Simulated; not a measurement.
## TiO2 (model structure): convergence and level of theory in optics

Settings are changed, step by step, from a base run on TiO2 (model structure). The cell was made here by substitution or stacking, whether or not such a phase is known.

Method: DFT, PBE, plane-wave PAW, default files, scalar-relativistic, independent-particle optical response without local fields.

## Step 1: Starting point

The cell holds 3 atoms: 1 Ti and 2 O. Cell: a = 2.765 Å, b = 2.765 Å, c = 28.414 Å, α = 90.0°, β = 90.0°, γ = 120.0°. All S replaced by O in a single layer of TiS2. Vacuum lies along c. The height across the vacuum is the one that the program set for its solve, not the one typed.

## Step 2: Relaxation

Spectra hang on bond lengths, so the cell is first brought to its minimum.

This step: DFT, PBE, plane-wave PAW, default files, scalar-relativistic, relaxation.

The input, input.yaml:

```yaml
crystal:
  lattice:
    - [2.76464216, 0.0, 0.0]
    - [-1.38232108, 2.39425035, 0.0]
    - [0.0, 0.0, 18.8475]
  atoms:
    - { symbol: Ti, position: [0.0, 0.0, 0.5] }
    - { symbol: O, position: [0.33333333, 0.66666667, 0.43879176] }
    - { symbol: O, position: [0.66666667, 0.33333333, 0.56120824] }
  periodic: [true, true, false]
kpoints:
  mp_grid: { grid: [11, 11, 1] }
scf:
  occupations: { method: fermi_dirac, width: 0.05 }
hamiltonian:
  xc: pbe
  pseudopotentials: { kind: paw }
output:
  forces: true
  stress: true
relax:
  f_tol: 0.02
  max_steps: 50
  cell: {}
```

Started as:

```console
> dft run input.yaml --threads 4 --pin off --max-ram 8192MiB --backend cpu --events-out ev --progress --plain --runs-dir out
```

Numbers of over 12 decimals in the logs are rounded to 6 here.

Log:

```text
[...]
F+E_penalty+E_count = -3638.31850669 eV   max|allowed force component| = 2.757e-3 eV/Å   (the final SCF, on the basis selected at the relaxed cell)
  cell:  # Å, volume = 219.8765 Å³
    - [2.989194, 0.0, 0]
    - [-1.494597, 2.588718, 0]
    - [0, 0, 28.414489]
  atoms:
    - { symbol: Ti, position: [0, 0, 0.331653] }
    - { symbol: O, position: [0.333333, 0.666667, 0.297689] }
    - { symbol: O, position: [0.666667, 0.333333, 0.365617] }
[key lines of the parts left out:]
SCF converged after 7 iterations
Free energy (F): -3638.318507 eV
Fermi energy:    -6.896179 eV
P = ½ c Tr σ = 0.0077 N/m
```

Run time: 5.1 s. Hardware: 4 threads of Intel Xeon 6975P-C (Granite Rapids), shared host; peak memory 0.56 GiB.

With the open boundary the program solves in a cell lengthened to 28.4 Å along the normal; volumes below are of that cell.

The steps of the relaxation:

```csv
step,energy less that of the first step (eV),largest force component (eV/Å),volume (Å³)
1,0.0000,2.0866,188.08
2,-0.7156,0.3888,206.75
3,-0.7822,0.0607,215.03
4,-0.7834,0.0321,216.74
5,-0.7834,0.0021,216.94
6*,-0.8410,0.0015,216.94
7,-0.8436,0.0007,219.42
8,-0.8434,0.0027,219.88
9*,-0.8455,0.0028,219.88
```

Relaxation steps marked * repeat the geometry before them on a plane-wave basis chosen anew for their cell, so energy and pressure can jump there.

Forces are held to the 12 operations that the run works with; a distortion that breaks them can't arise in this run.

```csv
cell as run,before,after,change
a (Å),2.765,2.989,+8.1 %
b (Å),2.765,2.989,+8.1 %
```

The atoms that moved most (Å, along periodic axes as changes of fractional coordinates times the final cell, across vacuum about the mean position):

```csv
atom,dx,dy,dz,length
O3,0.000,0.000,-0.189,0.189
O2,0.000,0.000,0.189,0.189
```

The relaxed structure:

```xyz
3
Lattice="2.9892 0.0000 0.0000 -1.4946 2.5887 0.0000 0.0000 0.0000 28.4145" Properties=species:S:1:pos:R:3
Ti    0.0000    0.0000    9.4238
O     0.0000    1.7258    8.4587
O     1.4946    0.8629   10.3888
```

The relaxation ends with a largest force component of 0.0028 eV/Å.

## Step 3: Spectrum

The spectrum is a sum over vertical transitions between filled and empty bands at the fixed density, so many empty bands are needed.

This step: DFT, PBE, plane-wave PAW, default files, scalar-relativistic, independent-particle optical response without local fields.

The input, input.yaml:

```yaml
crystal:
  lattice:
    - [2.9891944467, 0.0, 0.0]
    - [-1.4945972233, 2.5887183277, 0.0]
    - [0.0, 0.0, 16.93]
  atoms:
    - { symbol: Ti, position: [0.0, 0.0, 0.5] }
    - { symbol: O, position: [0.3333333333, 0.6666666667, 0.44299685] }
    - { symbol: O, position: [0.6666666667, 0.3333333333, 0.55700315] }
kpoints:
  mp_grid: { grid: [10, 10, 1] }
scf:
  occupations: { method: fixed }
hamiltonian:
  xc: pbe
  pseudopotentials: { kind: paw }
output:
  optics:
    e_range: [0, 20]
    de: 0.05
    sigma: 0.1
    nscf_kmesh: { grid: [18, 18, 1] }
    bands: { spectra_wanted_up_to: 20 }
```

Log:

```text
[...]
Crystal: 3 atoms, lattice volume = 131.007 Å³
Basis set: ecut = 420 eV, 2481 PW (Γ)
Bands: 16, of which v1, the nominal top of the filled ones, is band 12 counted from 1 (11 counted from 0)
[...]
k-points: 14 of 100
[...]
SCF 1 converged in 10 iterations: F = -3638.318367 eV  dr2 = 2.11e-13
[...]
SCF converged after 10 iterations
Free energy (F): -3638.318367 eV
[...]
Fermi energy:    -4.308083 eV
[...]
(head of the table of spectra)
# eps_inf(xx yy zz) = 2.709274 2.709274 1.909157
# eps_inf_bands = all
# eps_inf_summed_bands(xx yy zz) = 2.679622 2.679622 1.877397
# eps_inf_completed(xx yy zz) = 2.709274 2.709274 1.909157
# k_sum = mesh_cells
# eps2_relative_error = 0.0008
# eps_inf_relative_error = 0.0040
# f_sum_n_eff(xx yy zz) = 13.227779 13.227779 12.995974 of n_electrons = 24.000000
# f_sum_n_eff_momentum_only(xx yy zz) = 11.230032 11.230032 11.177890
# n_bands = 47
# n_bands_set_by = photon_energy
# valid_up_to_ev = 26.435471
# evaluated_top_ev = 87.550000
# all_electron_strengths = true
# band_completion = completed
# lanczos_steps = 8
# wanted_up_to_ev = 20.000000
# change_inside_cells = 0.0014 (estimated)
```

The job ended after 5.9 s (4 threads; peak memory 0.84 GiB; 21 s of CPU time).

This step gave:

```
static polarisability along x                         : 2.303 Å
onset (0.5 % absorbance, or the direct gap if higher) : 2.891 eV
strongest absorbance peak                             : 7.161 eV
peak absorbance                                       : 18.14 %
least direct gap on the mesh                          : 2.891 eV
bands summed                                          : 47
spectra valid up to                                   : 26.44 eV
program's estimate of the k-sum error in Im epsilon   : 0.08 %
electrons in the f-sum                                : 13.23
```

The absorbance of the free sheet, E ∥ x or y has structure finer than the step of the table below, so its rows give means over 0.5 eV, whole bins alone (the curve runs from 0 to 20 eV). Peaks (eV: height): 3.70: 7.12, 4.40: 12.9, 5.50: 9.51, 6.05: 16.6, 7.15: 18.1, 7.95: 15.8, 9.75: 8.30.

Table of absorbance of the free sheet, E ∥ x or y by photon energy; means over each step:

```
photon energy (eV)  absorbance of the free sheet, E ∥ x or y (%)
               2.0                                             0
               2.5                                       0.00475
               3.0                                          2.66
               3.5                                          6.04
               4.0                                          5.63
               4.5                                          10.1
               5.0                                          6.99
               5.5                                          6.93
               6.0                                          10.8
               6.5                                          13.0
               7.0                                          16.4
               7.5                                          10.8
               8.0                                          10.9
               8.5                                          4.56
               9.0                                          4.38
               9.5                                          4.48
              10.0                                          3.43
              10.5                                          1.36
              11.0                                          1.14
              11.5                                          1.06
              12.0                                          1.08
              12.5                                          1.28
              13.0                                          1.77
              13.5                                          2.25
              14.0                                          2.63
              14.5                                          3.07
              15.0                                          3.29
              15.5                                          4.41
              16.0                                          4.59
              16.5                                          4.10
              17.0                                          4.69
              17.5                                          5.07
              18.0                                          5.60
              18.5                                          5.45
              19.0                                          5.66
              19.5                                          5.56
```

## Step 4: Uniaxial strain, x -2.0 %

Deforming the cell changes overlaps and with them gaps and oscillator strengths.

Edit input.yaml of step 3 so:

```diff
@@ -2,4 +2,4 @@
   lattice:
-    - [2.9891944467, 0.0, 0.0]
-    - [-1.4945972233, 2.5887183277, 0.0]
+    - [2.9294105578, 0.0, 0.0]
+    - [-1.4647052789, 2.5887183277, 0.0]
     - [0.0, 0.0, 16.93]
```

Log:

```text
[...]
Crystal: 3 atoms, lattice volume = 128.387 Å³
Basis set: ecut = 420 eV, 2457 PW (Γ)
Bands: 16, of which v1, the nominal top of the filled ones, is band 12 counted from 1 (11 counted from 0)
[...]
k-points: 31 of 100
[...]
SCF 1 converged in 9 iterations: F = -3638.298659 eV  dr2 = 7.40e-12
[...]
SCF converged after 9 iterations
Free energy (F): -3638.298659 eV
[...]
Fermi energy:    -4.263191 eV
[...]
(head of the table of spectra)
# eps_inf(xx yy zz) = 2.687687 2.672868 1.911233
# eps_inf_bands = all
# eps_inf_summed_bands(xx yy zz) = 2.657426 2.642312 1.878118
# eps_inf_completed(xx yy zz) = 2.687687 2.672868 1.911233
# k_sum = mesh_cells
# eps2_relative_error = 0.0008
# eps_inf_relative_error = 0.0040
# f_sum_n_eff(xx yy zz) = 13.230140 13.200951 12.928707 of n_electrons = 24.000000
# f_sum_n_eff_momentum_only(xx yy zz) = 11.184887 11.186153 11.103501
# n_bands = 46
# n_bands_set_by = photon_energy
# valid_up_to_ev = 26.256754
# evaluated_top_ev = 87.750000
# all_electron_strengths = true
# band_completion = completed
# lanczos_steps = 8
# wanted_up_to_ev = 20.000000
# change_inside_cells = 0.0017 (estimated)
```

The job ended after 11 s (4 threads; peak memory 1.1 GiB).

Numbers from this step:

```
static polarisability along x                         : 2.274 Å
onset (0.5 % absorbance, or the direct gap if higher) : 2.869 eV
strongest absorbance peak                             : 7.498 eV
peak absorbance                                       : 19.17 %
least direct gap on the mesh                          : 2.869 eV
bands summed                                          : 46
spectra valid up to                                   : 26.26 eV
```

The atoms keep their fractional positions in the strained cell; they aren't relaxed.

The static polarisability goes from 2.30 to 2.27 Å, the least direct gap goes from 2.89 to 2.87 eV, the onset goes from 2.89 to 2.87 eV and the strongest peak goes from 7.16 to 7.50 eV, at 1.9 times the base run's time.

## Step 5: Line width, 0.3 eV

The broadening is typed; it stands in for lifetimes and for the finite mesh, and it sets peak heights.

input.yaml, the sections that differ from step 4:

```yaml
crystal:
  lattice:
    - [2.9891944467, 0.0, 0.0]
    - [-1.4945972233, 2.5887183277, 0.0]
    - [0.0, 0.0, 16.93]
  atoms:
    - { symbol: Ti, position: [0.0, 0.0, 0.5] }
    - { symbol: O, position: [0.3333333333, 0.6666666667, 0.44299685] }
    - { symbol: O, position: [0.6666666667, 0.3333333333, 0.55700315] }
output:
  optics:
    e_range: [0, 20]
    de: 0.05
    sigma: 0.3
    nscf_kmesh: { grid: [18, 18, 1] }
    bands: { spectra_wanted_up_to: 20 }
# kpoints, scf, hamiltonian: as in step 4
```

Log:

```text
[...]
Crystal: 3 atoms, lattice volume = 131.007 Å³
Basis set: ecut = 420 eV, 2481 PW (Γ)
Bands: 16, of which v1, the nominal top of the filled ones, is band 12 counted from 1 (11 counted from 0)
[...]
k-points: 14 of 100
[...]
SCF 1 converged in 10 iterations: F = -3638.318367 eV  dr2 = 2.11e-13
[...]
SCF converged after 10 iterations
Free energy (F): -3638.318367 eV
[...]
Fermi energy:    -4.308083 eV
[...]
(head of the table of spectra)
# eps_inf(xx yy zz) = 2.711945 2.711945 1.910005
# eps_inf_bands = all
# eps_inf_summed_bands(xx yy zz) = 2.683907 2.683907 1.880477
# eps_inf_completed(xx yy zz) = 2.711945 2.711945 1.910005
# k_sum = mesh_cells
# eps2_relative_error = 0.0050
# eps_inf_relative_error = 0.0040
# f_sum_n_eff(xx yy zz) = 13.380383 13.380383 13.193641 of n_electrons = 24.000000
# f_sum_n_eff_momentum_only(xx yy zz) = 11.358780 11.358780 11.322643
# n_bands = 49
# n_bands_set_by = photon_energy
# valid_up_to_ev = 26.752793
# evaluated_top_ev = 88.800000
# all_electron_strengths = true
# band_completion = completed
# lanczos_steps = 7
# wanted_up_to_ev = 20.000000
# change_inside_cells = 0.0011 (estimated)
```

The job ended after 5.2 s (4 threads; peak memory 0.77 GiB; 19 s of CPU time).

Read-outs, printed or worked out from the files:

| Quantity | Value |
| --- | --- |
| static polarisability along x | 2.306 Å |
| onset (0.5 % absorbance, or the direct gap if higher) | 2.891 eV |
| strongest absorbance peak | 7.070 eV |
| peak absorbance | 16.09 % |
| least direct gap on the mesh | 2.891 eV |
| bands summed | 49 |
| spectra valid up to | 26.75 eV |
| program's estimate of the k-sum error in Im epsilon | 0.5 % |
| electrons in the f-sum | 13.38 |

The absorbance of the free sheet has structure finer than the step of the table below, so its rows give means over 1 eV, whole bins alone (the curve runs from 0 to 20 eV). Peaks (eV: height): base run 3.7: 7.12, 4.4: 12.9, 5.5: 9.51, 6.0: 16.6, 7.2: 18.1, 8.0: 15.8, 9.8: 8.30; line width, 0.3 eV 4.5: 9.81, 7.0: 16.1.

The runs together. Table of absorbance of the free sheet by photon energy; means over each step:

```csv
photon energy (eV),base run (%),"line width, 0.3 eV (%)"
1,0,0
2,0,0.00804
3,2.72,2.74
4,7.43,7.15
5,7.28,7.58
6,10.3,10.5
7,14.7,14.5
8,8.67,9.17
9,4.28,4.39
10,3.46,3.36
11,1.17,1.18
12,1.11,1.12
13,1.74,1.76
14,2.66,2.65
15,3.53,3.52
16,4.43,4.43
17,4.59,4.62
18,5.51,5.46
19,5.42,5.51
```

The static polarisability hardly moves (2.303 to 2.306 Å), the least direct gap stays at 2.89 eV, the onset stays at 2.89 eV and the strongest peak goes from 7.16 to 7.07 eV, at about the same cost.

## Step 6: Another setting tried

In this try the input is made faulty on purpose, to show what that does.

Edit input.yaml of step 5 so:

```diff
@@ -13,2 +13,3 @@
   occupations: { method: fixed }
+  max_iter: 60
 hamiltonian:
@@ -20,3 +21,3 @@
     de: 0.05
-    sigma: 0.3
+    sigma: 3.0
     nscf_kmesh: { grid: [18, 18, 1] }
```

Log:

```text
[...]
Crystal: 3 atoms, lattice volume = 131.007 Å³
Basis set: ecut = 420 eV, 2481 PW (Γ)
Bands: 16, of which v1, the nominal top of the filled ones, is band 12 counted from 1 (11 counted from 0)
Symmetry: 12 space group operations
[...]
k-points: 14 of 100
[...]
SCF iter   1: F=—  HF=-3638.318683 eV  |F-HF|=—  |Δ(HF+E_count)|=         —  Δρ=2.81e-3  dr2=4.10e-3  ethr=1.77e-3  ⟨swp⟩=4.5  Hψ=1118  notcnv=0  defer=17
[...]
SCF iter  10: F=-3638.318367 eV  HF=-3638.318367 eV  |F-HF|=0.00e0  |Δ(HF+E_count)|=  5.46e-12  Δρ=1.22e-8  dr2=2.11e-13  ethr=1.00e-12  ⟨swp⟩=6.4  Hψ=818  notcnv=0
SCF 1 converged in 10 iterations: F = -3638.318367 eV  dr2 = 2.11e-13
[...]
NSCF: frozen V_eff on 37 k-points
[...]
output.optics: what the bands over the 76 summed would add to eps1, eps2 and the energy-loss function is held between a lower and an upper bound (4 Lanczos steps). eps1, eps2 and their loss function (loss_summed_bands) are given on every row as the summed bands alone make them. Along an axis, on a row where the two bounds hold the loss function to about 1 % of the greater of itself and 0.5 % of |1/eps|, its cell (loss_completed) is given, with the completed eps1 and eps2 that it is formed of (a cell that is left empty reads nan in the table and null in the record). The two bounds hold it so along every axis on all 401 rows up to 20.000 eV. [rest of the remark cut]
SCF converged after 10 iterations
Free energy (F): -3638.318367 eV
[...]
Internal energy: -3638.318367 eV  (E = F + TS)
E sigma→0 (E₀):  -3638.318367 eV
Fermi energy:    -4.308083 eV
[...]
--- Band table (eV; the first three rows and the last of 14) ---
  k-point 0: bands = [... 8 lower, -7.9148, -4.9426, -4.4783, -4.4783, -1.5877, -1.5877, 0.1181, 2.5943]
  k-point 1: bands = [... 8 lower, -7.7941, -4.9963, -4.7130, -4.6927, -1.4539, -1.3570, 0.0785, 2.2568]
  k-point 2: bands = [... 8 lower, -7.4399, -5.9539, -5.1106, -4.3959, -1.2621, -0.9188, -0.0584, 1.7528]
  k-point 13: bands = [... 8 lower, -6.9458, -5.8511, -5.7725, -5.2223, -1.3335, -0.3766, -0.3004, 1.9715]
```

The job ended after 6.8 s (4 threads; peak memory 0.79 GiB).

In the SCF lines HF is the Harris–Foulkes energy and dr2 the Hartree energy of the density residual, in eV; the loop may stop once dr2 is under the threshold and the program's other checks hold. Hψ counts applications of the Hamiltonian.

The run finished. A setting was moved off its sound value on purpose, so it serves as a test and not as the result.

The fault put into the input: lines several electronvolts wide (output.optics.sigma = 3.0).

The base run's input doesn't have this fault.

The static polarisability goes from 2.30 to 2.70 Å, the least direct gap stays at 2.89 eV and the strongest peak goes from 7.16 to 7.14 eV, at about the same cost. The lines are 3 eV wide here and 0.1 eV there, which moves peaks by itself.

The absorbance of the free sheet has structure finer than the step of the table below, so its rows give means over 0.5 eV, whole bins alone (the curve runs from 0 to 20 eV). Peaks (eV: height): sound run 3.70: 7.12, 4.40: 12.9, 5.50: 9.51, 6.05: 16.6, 7.15: 18.1, 7.95: 15.8, 9.75: 8.30; this run 7.15: 9.34.

The runs together. The absorbance of the free sheet by photon energy; means over each step:

| photon energy (eV) | sound run (%) | this run (%) |
| --- | --- | --- |
| 0.5 | 0 | 0.0697 |
| 1.0 | 0 | 0.268 |
| 1.5 | 0 | 0.617 |
| 2.0 | 0 | 1.13 |
| 2.5 | 0.00475 | 1.82 |
| 3.0 | 2.66 | 2.68 |
| 3.5 | 6.04 | 3.68 |
| 4.0 | 5.63 | 4.76 |
| 4.5 | 10.1 | 5.86 |
| 5.0 | 6.99 | 6.92 |
| 5.5 | 6.93 | 7.85 |
| 6.0 | 10.8 | 8.59 |
| 6.5 | 13.0 | 9.09 |
| 7.0 | 16.4 | 9.32 |
| 7.5 | 10.8 | 9.25 |
| 8.0 | 10.9 | 8.91 |
| 8.5 | 4.56 | 8.33 |
| 9.0 | 4.38 | 7.57 |
| 9.5 | 4.48 | 6.69 |
| 10.0 | 3.43 | 5.77 |
| 10.5 | 1.36 | 4.90 |
| 11.0 | 1.14 | 4.14 |
| 11.5 | 1.06 | 3.52 |
| 12.0 | 1.08 | 3.08 |
| 12.5 | 1.28 | 2.81 |
| 13.0 | 1.77 | 2.71 |
| 13.5 | 2.25 | 2.74 |
| 14.0 | 2.63 | 2.88 |
| 14.5 | 3.07 | 3.10 |
| 15.0 | 3.29 | 3.36 |
| 15.5 | 4.41 | 3.65 |
| 16.0 | 4.59 | 3.95 |
| 16.5 | 4.10 | 4.23 |
| 17.0 | 4.69 | 4.49 |
| 17.5 | 5.07 | 4.71 |
| 18.0 | 5.60 | 4.89 |
| 18.5 | 5.45 | 5.02 |
| 19.0 | 5.66 | 5.09 |
| 19.5 | 5.56 | 5.12 |

(Part 1 of 2 ends here.)

[Logs are printed without paths, hosts, clocks, repeated set-up lines and the standing remarks that a program may print on its own settings, such as how far it seeks lower states.]

[Hosts, paths, dates, database ids (printed as entryN), source tags and the programs' standing remarks are cut or masked in the printed files.]
